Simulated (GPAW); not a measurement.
# Calculated records

```json
{"subject": "Dielectric function and optical constants of ZnS", "lattice_ang": [[0.0, 2.702, 2.702], [2.702, 0.0, 2.702], [2.702, 2.702, 0.0]], "atoms": [["Zn", 0.75, 0.75, 0.75], ["S", 0.0, 0.0, 0.0]], "method": "DFT, LDA, plane-wave PAW (GPAW data sets), scalar-relativistic, RPA, optical limit", "program": "GPAW 26.7.0", "settings": "response mesh 11×11×11, line width 0.15 eV, local field cutoff 50 eV, cutoff 500 eV, RPA kernel", "cost": "1 run, 4.6 s in all on 1 thread of Arm Neoverse V2, shared host (the runs of this entry)", "notes": "The database entry behind the starting cell differs from later determinations by our own check (about 0.1 % short). In this version of GPAW the matrix elements of the optical limit are incomplete, which can lower ε − 1 by up to a tenth where first-row anions or d states rule, and shift it by more in d metals. Excitons and phonon-assisted transitions are missing; LDA gaps are as a rule too small, which pulls the onset down and ε∞ up. Distinct maxima of Im ε, read by a parabola through the highest points, lie at 4.50 eV (7.0), 5.78 eV (11), 6.26 eV (10) and 7.86 eV (6.4).", "results": {"electronic_dielectric_constant_eps_infinity_mean_over_x_y_and_z_by_symmetry_where_fewer_were_run_rpa": "6.03", "main_peak_of_im_epsilon_first_axis": "5.78 eV"}}
```

```json
{"subject": "Dielectric function and optical constants of BeS", "lattice_ang": [[0.0, 2.425, 2.425], [2.425, 0.0, 2.425], [2.425, 2.425, 0.0]], "atoms": [["S", 0.75, 0.75, 0.75], ["Be", 0.0, 0.0, 0.0]], "method": "DFT, PBE, plane-wave PAW (GPAW data sets), scalar-relativistic, RPA, optical limit", "program": "GPAW 26.7.0", "settings": "response mesh 12×12×12, line width 0.15 eV, local field cutoff 50 eV, cutoff 500 eV, RPA kernel", "cost": "1 run, 3.1 s in all on 1 thread of Arm Neoverse V2, shared host (the runs of this entry)", "notes": "The database entry behind the starting cell differs from later determinations by our own check (0.1 to 0.3 % short, probably kX units). Excitons and phonon-assisted transitions are missing; PBE gaps are as a rule too small, which pulls the onset down and ε∞ up. Distinct maxima of Im ε, read by a parabola through the highest points, lie at 6.91 eV (15), 7.60 eV (12), 9.65 eV (5.9) and 11.53 eV (2.7).", "results": {"electronic_dielectric_constant_eps_infinity_mean_over_x_y_and_z_by_symmetry_where_fewer_were_run_rpa": "4.94", "main_peak_of_im_epsilon_first_axis": "6.91 eV"}}
```

[Machine, clock and banner lines and Python warnings are left out of the logs.]

[Logs are printed without paths, hosts, clocks, repeated set-up lines and the standing remarks that a program may print on its own settings, such as how far it seeks lower states.]

[Hosts, paths, dates, database ids (printed as entryN), source tags and the programs' standing remarks are cut or masked in the printed files.]
